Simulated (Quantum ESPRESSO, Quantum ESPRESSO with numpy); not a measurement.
**Strain and the band edges of CsI**

Aim: how do the band edges of CsI move and split under small strains?

Calculated with Quantum ESPRESSO 7.5; DFT PBE, scalar-relativistic, plane waves, PseudoDojo norm-conserving pseudopotentials, table sr-pbe-0.4.1-standard.

Most raw output is cut from this account.

## 1. The starting structure

The structure is cubic, space group Pm-3m (No. 221). Conventional cell: a = 4.567 Å, b = 4.567 Å, c = 4.567 Å, α = 90.00°, β = 90.00°, γ = 90.00°. Cs has 8 I at 3.95 Å nearest. I has 8 Cs at 3.95 Å nearest. Farther neighbours and most contacts between anions are not listed.

## 2. Ground state

The self-consistent density of the unstrained cell, on which its band runs build.

The input, scf.in:

```
 &control
    calculation='scf',
    prefix='x',
    outdir='./tmp',
    pseudo_dir='./pseudo',
    tprnfor=.true.,
    tstress=.true.,
 /
 &system
    ibrav=0,
    nat=2,
    ntyp=2,
    ecutwfc=70.0,
    occupations='fixed',
    nbnd=10,
 /
 &electrons
    conv_thr=1.0d-12,
    mixing_beta=0.7,
    electron_maxstep=100,
 /
ATOMIC_SPECIES
 Cs    132.9055  Cs.upf
 I     126.9045  I.upf
CELL_PARAMETERS angstrom
     4.566700000    0.000000000    0.000000000
     0.000000000    4.566700000    0.000000000
     0.000000000    0.000000000    4.566700000
ATOMIC_POSITIONS crystal
 Cs     0.000000000   0.000000000   0.000000000
 I      0.500000000   0.500000000   0.500000000
K_POINTS automatic
 6 6 6 0 0 0
```

On the command line:

```bash
$ OMP_NUM_THREADS=1 mpirun -n 4 pw.x -nk 4 -in scf.in > scf.out
```

Wall time 9.3 s (4 MPI ranks of Arm Neoverse V1, shared host); peak memory 0.09 GiB.

Numbers from this step:

```yaml
free_energy: -991.2224 eV
energy_per_atom: -495.6112 eV
volume_per_atom: 47.62 Å³
pressure: 0.737 GPa
gap_on_the_ground_state_mesh: 3.884 eV
```

At this level the gap is 3.88 eV on the k-mesh of the self-consistent run, which can miss the band edges.

## 3. Effective masses

Central differences along 13 directions give the curvature at each extremum. Two step lengths are used, which the caption names.

The input, bands.in:

```
 &control
  verbosity = 'high'
    calculation='bands',
    prefix='x',
    outdir='./tmp',
    pseudo_dir='./pseudo',
 /
 &system
  nbnd = 16
    ibrav=0,
    nat=2,
    ntyp=2,
    ecutwfc=70.0,
    occupations='fixed',
 /
 &electrons
  diago_full_acc = .true.
  diago_thr_init = 1.0d-9
    conv_thr=1.0d-12,
    mixing_beta=0.7,
    electron_maxstep=100,
 /
ATOMIC_SPECIES
 Cs    132.9055  Cs.upf
 I     126.9045  I.upf
CELL_PARAMETERS angstrom
     4.566700000    0.000000000    0.000000000
     0.000000000    4.566700000    0.000000000
     0.000000000    0.000000000    4.566700000
ATOMIC_POSITIONS crystal
 Cs     0.000000000   0.000000000   0.000000000
 I      0.500000000   0.500000000   0.500000000
K_POINTS crystal
 212
   0.000000000  0.000000000  0.000000000 1
   0.005814503  0.000000000  0.000000000 1
   0.000000000  0.005814503  0.000000000 1
   0.000000000  0.000000000  0.005814503 1
   0.004111475  0.004111475  0.000000000 1
   0.004111475 -0.004111475  0.000000000 1
   0.004111475  0.000000000  0.004111475 1
   0.004111475  0.000000000 -0.004111475 1
      [... 204 more points cut here ...]
```

On the command line:

```bash
$ OMP_NUM_THREADS=1 mpirun -n 4 pw.x -nk 4 -in bands.in > bands.out
```

It took 95 s on 4 MPI ranks; peak memory 0.08 GiB; 6.3 min of CPU time.

Numbers from this step:

```
gap                             : 3.884 eV
least direct gap at the extrema : 3.970 eV
```

Principal masses from central differences at 0.008 and 0.03 1/Å; none where several bands meet, where no mass tensor could be fitted or where the gap at the point is too small for a parabola; 0.04 and 0.08 1/Å away from Γ, extrapolated to zero step, since the plane-wave count jumps with k. Band extrema:

| band | point | k1 | k2 | k3 | valleys in the zone | degeneracy | E - E_VBM (eV) | direct gap there (eV) | m1 (m_e) | m2 (m_e) | m3 (m_e) | DOS mass of one valley (m_e) | conductivity mass (m_e) | non-parabolicity (1/eV) |
| --- | --- | --- | --- | --- | --- | --- | --- | --- | --- | --- | --- | --- | --- | --- |
| conduction | Γ | 0 | 0 | 0 | 1 | 1 | 3.884 | 3.97 | 0.28 | 0.28 | 0.28 | 0.28 | 0.28 | - |
| conduction | M | 0 | 0.5 | 0.5 | 3 | 1 | 4.258 | 4.258 | 0.377 | 0.512 | 0.512 | 0.462 | 0.458 | - |
| valence | M | 0 | 0.5 | 0.5 | 3 | 1 | 0 | 4.258 | 0.404 | 2.83 | 2.83 | 1.48 | 0.942 | - |
| valence | Γ | 0 | 0 | 0 | 1 | 3 | -0.0858 | 3.97 | - | - | - | - | - | - |

The refined gap is 3.884 eV, within a few meV of the value on the ground-state mesh. Spin–orbit coupling is left out, and with these heavy atoms it can move the edges and change the masses.

## 4. Ground state of the strained cell: uniform, +1 %

Uniform scaling of the cell gives the volume potentials and the stiffness against it.

The cell differs from the one that the last finished run ended in (a 4.567 → 4.612 Å, b 4.567 → 4.612 Å, c 4.567 → 4.612 Å).

scf.in: that of step 2 with these lines changed.

```diff
@@ -17,3 +17,3 @@
  &electrons
-    conv_thr=1.0d-12,
+    conv_thr=1.0d-10,
     mixing_beta=0.7,
@@ -25,5 +25,5 @@
 CELL_PARAMETERS angstrom
-     4.566700000    0.000000000    0.000000000
-     0.000000000    4.566700000    0.000000000
-     0.000000000    0.000000000    4.566700000
+     4.612367000    0.000000000    0.000000000
+     0.000000000    4.612367000    0.000000000
+     0.000000000    0.000000000    4.612367000
 ATOMIC_POSITIONS crystal
@@ -32,2 +32,2 @@
 K_POINTS automatic
- 6 6 6 0 0 0
+ 4 4 4 0 0 0
```

On the command line:

```bash
$ OMP_NUM_THREADS=1 mpirun -n 4 pw.x -nk 4 -in scf.in > scf.out
```

Run time: 5.5 s. Hardware: 4 MPI ranks; peak memory 0.21 GiB.

A gap read on the k-mesh alone can miss the band edges.

## 5. Strained cell: uniform, +1 %

The levels at the band extrema in this cell.

The input, bands.in:

```
 &control
  verbosity = 'high'
    calculation='bands',
    prefix='x',
    outdir='./tmp',
    pseudo_dir='./pseudo',
 /
 &system
  nbnd = 14
    ibrav=0,
    nat=2,
    ntyp=2,
    ecutwfc=70.0,
    occupations='fixed',
 /
 &electrons
  diago_full_acc = .true.
  diago_thr_init = 1.0d-9
    conv_thr=1.0d-10,
    mixing_beta=0.7,
    electron_maxstep=100,
 /
ATOMIC_SPECIES
 Cs    132.9055  Cs.upf
 I     126.9045  I.upf
CELL_PARAMETERS angstrom
     4.612367000    0.000000000    0.000000000
     0.000000000    4.612367000    0.000000000
     0.000000000    0.000000000    4.612367000
ATOMIC_POSITIONS crystal
 Cs     0.000000000   0.000000000   0.000000000
 I      0.500000000   0.500000000   0.500000000
K_POINTS crystal
 7
   0.000000000  0.000000000  0.000000000 1
   0.000000000  0.500000000  0.500000000 1
   0.500000000  0.000000000  0.500000000 1
   0.500000000  0.500000000  0.000000000 1
   0.000000000  0.500000000  0.500000000 1
   0.500000000  0.000000000  0.500000000 1
   0.500000000  0.500000000  0.000000000 1
```

On the command line:

```bash
$ OMP_NUM_THREADS=1 mpirun -n 4 pw.x -nk 4 -in bands.in > bands.out
```

Wall time 5 s (4 MPI ranks); peak memory 0.21 GiB.

From the highest filled level of the list; bands 1 to 8 are filled. Levels at the listed points:

| k1 | k2 | k3 | band 6 (eV) | band 7 (eV) | band 8 (eV) | band 9 (eV) | band 10 (eV) | band 11 (eV) |
| --- | --- | --- | --- | --- | --- | --- | --- | --- |
| 0 | 0 | 0 | -0.0903 | -0.0903 | -0.0903 | 3.786 | 4.236 | 4.236 |
| 0 | 0.5 | 0.5 | -0.834 | -0.834 | 0 | 4.257 | 4.919 | 6.105 |
| 0.5 | 0 | 0.5 | -0.834 | -0.834 | 0 | 4.257 | 4.919 | 6.105 |
| 0.5 | 0.5 | 0 | -0.834 | -0.834 | 0 | 4.257 | 4.919 | 6.105 |
| 0 | 0.5 | 0.5 | -0.834 | -0.834 | 0 | 4.257 | 4.919 | 6.105 |
| 0.5 | 0 | 0.5 | -0.834 | -0.834 | 0 | 4.257 | 4.919 | 6.105 |
| 0.5 | 0.5 | 0 | -0.834 | -0.834 | 0 | 4.257 | 4.919 | 6.105 |

## 6. Ground state of the strained cell: uniform, -1 %

The opposite sign, so that central differences cancel the even orders.

The cell differs from the one that the last finished run ended in (a 4.612 → 4.521 Å, b 4.612 → 4.521 Å, c 4.612 → 4.521 Å).

scf.in: that of step 4 with these lines changed.

```diff
@@ -25,5 +25,5 @@
 CELL_PARAMETERS angstrom
-     4.612367000    0.000000000    0.000000000
-     0.000000000    4.612367000    0.000000000
-     0.000000000    0.000000000    4.612367000
+     4.521033000    0.000000000    0.000000000
+     0.000000000    4.521033000    0.000000000
+     0.000000000    0.000000000    4.521033000
 ATOMIC_POSITIONS crystal
```

On the command line:

```bash
$ OMP_NUM_THREADS=1 mpirun -n 4 pw.x -nk 4 -in scf.in > scf.out
```

Run time: 5.1 s. Hardware: 4 MPI ranks; peak memory 0.21 GiB.

The run ends at a pressure of 1.19 GPa.

## 7. Strained cell: uniform, -1 %

bands.in: that of step 5 with these lines changed.

```diff
@@ -26,5 +26,5 @@
 CELL_PARAMETERS angstrom
-     4.612367000    0.000000000    0.000000000
-     0.000000000    4.612367000    0.000000000
-     0.000000000    0.000000000    4.612367000
+     4.521033000    0.000000000    0.000000000
+     0.000000000    4.521033000    0.000000000
+     0.000000000    0.000000000    4.521033000
 ATOMIC_POSITIONS crystal
```

On the command line:

```bash
$ OMP_NUM_THREADS=1 mpirun -n 4 pw.x -nk 4 -in bands.in > bands.out
```

Run time: 4.2 s. Hardware: 4 MPI ranks; peak memory 0.21 GiB.

From the highest filled level of the list; bands 1 to 8 are filled. Levels at the listed points:

| k1 | k2 | k3 | band 6 (eV) | band 7 (eV) | band 8 (eV) | band 9 (eV) | band 10 (eV) | band 11 (eV) |
| --- | --- | --- | --- | --- | --- | --- | --- | --- |
| 0 | 0 | 0 | -0.0801 | -0.0801 | -0.0801 | 3.986 | 4.147 | 4.147 |
| 0 | 0.5 | 0.5 | -0.8762 | -0.8762 | 0 | 4.251 | 4.947 | 6.122 |
| 0.5 | 0 | 0.5 | -0.8762 | -0.8762 | 0 | 4.251 | 4.947 | 6.122 |
| 0.5 | 0.5 | 0 | -0.8762 | -0.8762 | 0 | 4.251 | 4.947 | 6.122 |
| 0 | 0.5 | 0.5 | -0.8762 | -0.8762 | 0 | 4.251 | 4.947 | 6.122 |
| 0.5 | 0 | 0.5 | -0.8762 | -0.8762 | 0 | 4.251 | 4.947 | 6.122 |
| 0.5 | 0.5 | 0 | -0.8762 | -0.8762 | 0 | 4.251 | 4.947 | 6.122 |

## 8. Ground state of the strained cell: along z, +1 %

A stretch along z lowers the symmetry: it can split degenerate edges and shift valleys on the z axis against those on x and y.

The cell differs from the one that the last finished run ended in (a 4.521 → 4.567 Å, b 4.521 → 4.567 Å, c 4.521 → 4.612 Å).

scf.in: that of step 6 with these lines changed.

```diff
@@ -25,5 +25,5 @@
 CELL_PARAMETERS angstrom
-     4.521033000    0.000000000    0.000000000
-     0.000000000    4.521033000    0.000000000
-     0.000000000    0.000000000    4.521033000
+     4.566700000    0.000000000    0.000000000
+     0.000000000    4.566700000    0.000000000
+     0.000000000    0.000000000    4.612367000
 ATOMIC_POSITIONS crystal
```

On the command line:

```bash
$ OMP_NUM_THREADS=1 mpirun -n 4 pw.x -nk 4 -in scf.in > scf.out
```

The job ended after 7.7 s (4 MPI ranks; peak memory 0.21 GiB).

The run ends at a pressure of 0.62 GPa.

## 9. Strained cell: along z, +1 %

bands.in: that of step 7 with these lines changed.

```diff
@@ -26,5 +26,5 @@
 CELL_PARAMETERS angstrom
-     4.521033000    0.000000000    0.000000000
-     0.000000000    4.521033000    0.000000000
-     0.000000000    0.000000000    4.521033000
+     4.566700000    0.000000000    0.000000000
+     0.000000000    4.566700000    0.000000000
+     0.000000000    0.000000000    4.612367000
 ATOMIC_POSITIONS crystal
```

On the command line:

```bash
$ OMP_NUM_THREADS=1 mpirun -n 4 pw.x -nk 4 -in bands.in > bands.out
```

The job ended after 4.7 s (4 MPI ranks; peak memory 0.21 GiB; 18 s of CPU time).

From the highest filled level of the list; bands 1 to 8 are filled. Levels at the listed points:

| k1 | k2 | k3 | band 6 (eV) | band 7 (eV) | band 8 (eV) | band 9 (eV) | band 10 (eV) | band 11 (eV) |
| --- | --- | --- | --- | --- | --- | --- | --- | --- |
| 0 | 0 | 0 | -0.1309 | -0.0867 | -0.0867 | 3.833 | 4.184 | 4.206 |
| 0 | 0.5 | 0.5 | -0.8724 | -0.8498 | 0 | 4.235 | 4.936 | 6.111 |
| 0.5 | 0 | 0.5 | -0.8724 | -0.8498 | 0 | 4.235 | 4.936 | 6.111 |
| 0.5 | 0.5 | 0 | -0.8666 | -0.8666 | -0.0413 | 4.255 | 4.87 | 6.044 |
| 0 | 0.5 | 0.5 | -0.8724 | -0.8498 | 0 | 4.235 | 4.936 | 6.111 |
| 0.5 | 0 | 0.5 | -0.8724 | -0.8498 | 0 | 4.235 | 4.936 | 6.111 |
| 0.5 | 0.5 | 0 | -0.8666 | -0.8666 | -0.0413 | 4.255 | 4.87 | 6.044 |

## 10. Ground state of the strained cell: along z, -1 %

The same strain reversed: the difference of the two runs gives the linear term.

The cell differs from the one that the last finished run ended in (c 4.612 → 4.521 Å).

scf.in: that of step 8 with these lines changed.

```diff
@@ -27,3 +27,3 @@
      0.000000000    4.566700000    0.000000000
-     0.000000000    0.000000000    4.612367000
+     0.000000000    0.000000000    4.521033000
 ATOMIC_POSITIONS crystal
```

On the command line:

```bash
$ OMP_NUM_THREADS=1 mpirun -n 4 pw.x -nk 4 -in scf.in > scf.out
```

Elapsed: 7.6 s, on 4 MPI ranks; peak memory 0.21 GiB; 30 s of CPU time.

The run ends at a pressure of 0.89 GPa.

## 11. Strained cell: along z, -1 %

bands.in: that of step 9 with these lines changed.

```diff
@@ -28,3 +28,3 @@
      0.000000000    4.566700000    0.000000000
-     0.000000000    0.000000000    4.612367000
+     0.000000000    0.000000000    4.521033000
 ATOMIC_POSITIONS crystal
```

On the command line:

```bash
$ OMP_NUM_THREADS=1 mpirun -n 4 pw.x -nk 4 -in bands.in > bands.out
```

Run time: 4.7 s. Hardware: 4 MPI ranks; peak memory 0.21 GiB.

From the highest filled level of the list; bands 1 to 8 are filled. Levels at the listed points:

| k1 | k2 | k3 | band 6 (eV) | band 7 (eV) | band 8 (eV) | band 9 (eV) | band 10 (eV) | band 11 (eV) |
| --- | --- | --- | --- | --- | --- | --- | --- | --- |
| 0 | 0 | 0 | -0.1286 | -0.1286 | -0.0823 | 3.884 | 4.136 | 4.165 |
| 0 | 0.5 | 0.5 | -0.9064 | -0.8821 | -0.0433 | 4.231 | 4.886 | 6.046 |
| 0.5 | 0 | 0.5 | -0.9064 | -0.8821 | -0.0433 | 4.231 | 4.886 | 6.046 |
| 0.5 | 0.5 | 0 | -0.8878 | -0.8878 | 0 | 4.212 | 4.954 | 6.145 |
| 0 | 0.5 | 0.5 | -0.9064 | -0.8821 | -0.0433 | 4.231 | 4.886 | 6.046 |
| 0.5 | 0 | 0.5 | -0.9064 | -0.8821 | -0.0433 | 4.231 | 4.886 | 6.046 |
| 0.5 | 0.5 | 0 | -0.8878 | -0.8878 | 0 | 4.212 | 4.954 | 6.145 |

## 12. Ground state of the strained cell: shear along [111], +1 %

A shear along [111] gives the trigonal potential and C44.

The cell differs from the one that the last finished run ended in (c 4.521 → 4.567 Å, α 90.0 → 88.8°, β 90.0 → 88.8°, γ 90.0 → 88.8°).

scf.in: that of step 10 with these lines changed.

```diff
@@ -25,5 +25,5 @@
 CELL_PARAMETERS angstrom
-     4.566700000    0.000000000    0.000000000
-     0.000000000    4.566700000    0.000000000
-     0.000000000    0.000000000    4.521033000
+     4.566700000    0.045667000    0.045667000
+     0.045667000    4.566700000    0.045667000
+     0.045667000    0.045667000    4.566700000
 ATOMIC_POSITIONS crystal
```

On the command line:

```bash
$ OMP_NUM_THREADS=1 mpirun -n 4 pw.x -nk 4 -in scf.in > scf.out
```

The job ended after 6.5 s (4 MPI ranks; peak memory 0.21 GiB).

The run ends at a pressure of 0.78 GPa.

## 13. Strained cell: shear along [111], +1 %

bands.in: that of step 11 with these lines changed.

```diff
@@ -26,5 +26,5 @@
 CELL_PARAMETERS angstrom
-     4.566700000    0.000000000    0.000000000
-     0.000000000    4.566700000    0.000000000
-     0.000000000    0.000000000    4.521033000
+     4.566700000    0.045667000    0.045667000
+     0.045667000    4.566700000    0.045667000
+     0.045667000    0.045667000    4.566700000
 ATOMIC_POSITIONS crystal
```

On the command line:

```bash
$ OMP_NUM_THREADS=1 mpirun -n 4 pw.x -nk 4 -in bands.in > bands.out
```

Run time: 4.7 s. Hardware: 4 MPI ranks; peak memory 0.21 GiB; 18 s of CPU time.

From the highest filled level of the list; bands 1 to 8 are filled. Levels at the listed points:

| k1 | k2 | k3 | band 6 (eV) | band 7 (eV) | band 8 (eV) | band 9 (eV) | band 10 (eV) | band 11 (eV) |
| --- | --- | --- | --- | --- | --- | --- | --- | --- |
| 0 | 0 | 0 | -0.0873 | -0.0873 | -0.0815 | 3.884 | 4.196 | 4.196 |
| 0 | 0.5 | 0.5 | -0.872 | -0.8348 | 0 | 4.254 | 4.935 | 6.12 |
| 0.5 | 0 | 0.5 | -0.872 | -0.8348 | 0 | 4.254 | 4.935 | 6.12 |
| 0.5 | 0.5 | 0 | -0.872 | -0.8348 | 0 | 4.254 | 4.935 | 6.12 |
| 0 | 0.5 | 0.5 | -0.872 | -0.8348 | 0 | 4.254 | 4.935 | 6.12 |
| 0.5 | 0 | 0.5 | -0.872 | -0.8348 | 0 | 4.254 | 4.935 | 6.12 |
| 0.5 | 0.5 | 0 | -0.872 | -0.8348 | 0 | 4.254 | 4.935 | 6.12 |

## 14. Ground state of the strained cell: shear along [111], -1 %

The cell differs from the one that the last finished run ended in (α 88.8 → 91.1°, β 88.8 → 91.1°, γ 88.8 → 91.1°).

scf.in: that of step 12 with these lines changed.

```diff
@@ -25,5 +25,5 @@
 CELL_PARAMETERS angstrom
-     4.566700000    0.045667000    0.045667000
-     0.045667000    4.566700000    0.045667000
-     0.045667000    0.045667000    4.566700000
+     4.566700000   -0.045667000   -0.045667000
+    -0.045667000    4.566700000   -0.045667000
+    -0.045667000   -0.045667000    4.566700000
 ATOMIC_POSITIONS crystal
```

On the command line:

```bash
$ OMP_NUM_THREADS=1 mpirun -n 4 pw.x -nk 4 -in scf.in > scf.out
```

The job ended after 6.7 s (4 MPI ranks; peak memory 0.21 GiB; 27 s of CPU time).

The run ends at a pressure of 0.78 GPa.

## 15. Strained cell: shear along [111], -1 %

bands.in: that of step 13 with these lines changed.

```diff
@@ -26,5 +26,5 @@
 CELL_PARAMETERS angstrom
-     4.566700000    0.045667000    0.045667000
-     0.045667000    4.566700000    0.045667000
-     0.045667000    0.045667000    4.566700000
+     4.566700000   -0.045667000   -0.045667000
+    -0.045667000    4.566700000   -0.045667000
+    -0.045667000   -0.045667000    4.566700000
 ATOMIC_POSITIONS crystal
```

On the command line:

```bash
$ OMP_NUM_THREADS=1 mpirun -n 4 pw.x -nk 4 -in bands.in > bands.out
```

Wall time 4.8 s (4 MPI ranks); peak memory 0.21 GiB.

From the highest filled level of the list; bands 1 to 8 are filled. Levels at the listed points:

| k1 | k2 | k3 | band 6 (eV) | band 7 (eV) | band 8 (eV) | band 9 (eV) | band 10 (eV) | band 11 (eV) |
| --- | --- | --- | --- | --- | --- | --- | --- | --- |
| 0 | 0 | 0 | -0.0862 | -0.0862 | -0.084 | 3.883 | 4.196 | 4.196 |
| 0 | 0.5 | 0.5 | -0.8747 | -0.8323 | 0 | 4.255 | 4.933 | 6.113 |
| 0.5 | 0 | 0.5 | -0.8747 | -0.8323 | 0 | 4.255 | 4.933 | 6.113 |
| 0.5 | 0.5 | 0 | -0.8747 | -0.8323 | 0 | 4.255 | 4.933 | 6.113 |
| 0 | 0.5 | 0.5 | -0.8747 | -0.8323 | 0 | 4.255 | 4.933 | 6.113 |
| 0.5 | 0 | 0.5 | -0.8747 | -0.8323 | 0 | 4.255 | 4.933 | 6.113 |
| 0.5 | 0.5 | 0 | -0.8747 | -0.8323 | 0 | 4.255 | 4.933 | 6.113 |

## 16. Deformation potentials

Levels of different cells share no zero. Differences between bands need none; single edges are taken against the potential at the nuclei and a deep semicore band.

This step: DFT PBE, scalar-relativistic, plane waves, PseudoDojo norm-conserving pseudopotentials, table sr-pbe-0.4.1-standard (Quantum ESPRESSO with numpy post-processing).

Numbers from this step:

| Item | Value |
| --- | --- |
| bulk modulus | 13.6 GPa |
| conduction volume potential | -1.867 eV, from the deepest semicore band |
| valence volume potential | 1.451 eV, from the deepest semicore band |
| C11 | 25.8 GPa |
| C12 | 7.5 GPa |
| C44 | 6.5 GPa |
| effective acoustic potentials | 1.87 eV, electrons, as the scattering model takes them: the volume part, with a shear part where a uniaxial potential or b and d were obtained; below cubic symmetry the r.m.s. over the strain directions that were run, each counted once |
| volume deformation potential of the gap | -3.318 eV, dE_gap/dlnV |
| pressure coefficient of the gap | 244 meV/GPa |

Central differences at +-0.01; hydro per unit volume strain; trig: xy = yz = xz; mean over a degenerate set; potential at the nuclei: smooth potential under a Gaussian of 0.2 Å, mean over atoms; neither reference gives absolute potentials. Deformation, by row:

| strain | band | point | kx (Å⁻¹) | ky (Å⁻¹) | kz (Å⁻¹) | dE/d(strain), from the electrostatic potential at the nuclei (eV) | the same from the deepest semicore band (eV) | lowest branch less the mean (eV) | highest branch less the mean (eV) |
| --- | --- | --- | --- | --- | --- | --- | --- | --- | --- |
| hydro | conduction | Γ | 0 | 0 | 0 | -2.792 | -1.867 | - | - |
| hydro | conduction | M | 0 | -0.688 | -0.688 | 0.616 | 1.541 | - | - |
| hydro | valence | M | 0 | -0.688 | -0.688 | 0.526 | 1.451 | - | - |
| zz | conduction | Γ | 0 | 0 | 0 | -2.757 | -1.835 | - | - |
| zz | conduction | M | 0 | -0.688 | -0.688 | -0.019 | 0.903 | - | - |
| zz | conduction | M | -0.688 | -0.688 | 0 | 1.894 | 2.816 | - | - |
| zz | valence | M | 0 | -0.688 | -0.688 | 1.937 | 2.859 | - | - |
| zz | valence | M | -0.688 | -0.688 | 0 | -2.29 | -1.368 | - | - |
| trig | conduction | Γ | 0 | 0 | 0 | 0.027 | 0.026 | - | - |
| trig | conduction | M | 0 | -0.688 | -0.688 | -0.022 | -0.024 | - | - |
| trig | valence | M | 0 | -0.688 | -0.688 | -0.006 | -0.008 | - | - |

One per cent more volume, by uniform scaling, moves the gap of 3.88 eV by -33 meV.

## 17. What came out

```json
{"bulk modulus": "13.6 GPa", "conduction volume potential": "-1.867 eV, from the deepest semicore band", "valence volume potential": "1.451 eV, from the deepest semicore band", "C11": "25.8 GPa", "C12": "7.5 GPa", "C44": "6.5 GPa", "effective acoustic potentials": "1.87 eV, electrons, as the scattering model takes them: the volume part, with a shear part where a uniaxial potential or b and d were obtained; below cubic symmetry the r.m.s. over the strain directions that were run, each counted once", "volume deformation potential of the gap": "-3.318 eV, dE_gap/dlnV", "pressure coefficient of the gap": "244 meV/GPa"}
```

What this shows: The gap changes by -3.32 eV per unit of uniform volume strain, and by 244 meV per GPa of hydrostatic pressure. Uniform shrinking of the cell opens the gap. Differences between bands need no reference. Shifts of a single edge depend on the reference, and neither one used here is absolute. Spin–orbit coupling is left out, which can shift and split bands of the heavier elements.

[Launcher and loader lines and one remark on files are left out of these logs.]

[Logs are printed without paths, hosts, clocks, repeated set-up lines and the standing remarks that a program may print on its own settings, such as how far it seeks lower states.]

[Hosts, paths, dates, database ids (printed as entryN), source tags and the programs' standing remarks are cut or masked in the printed files.]
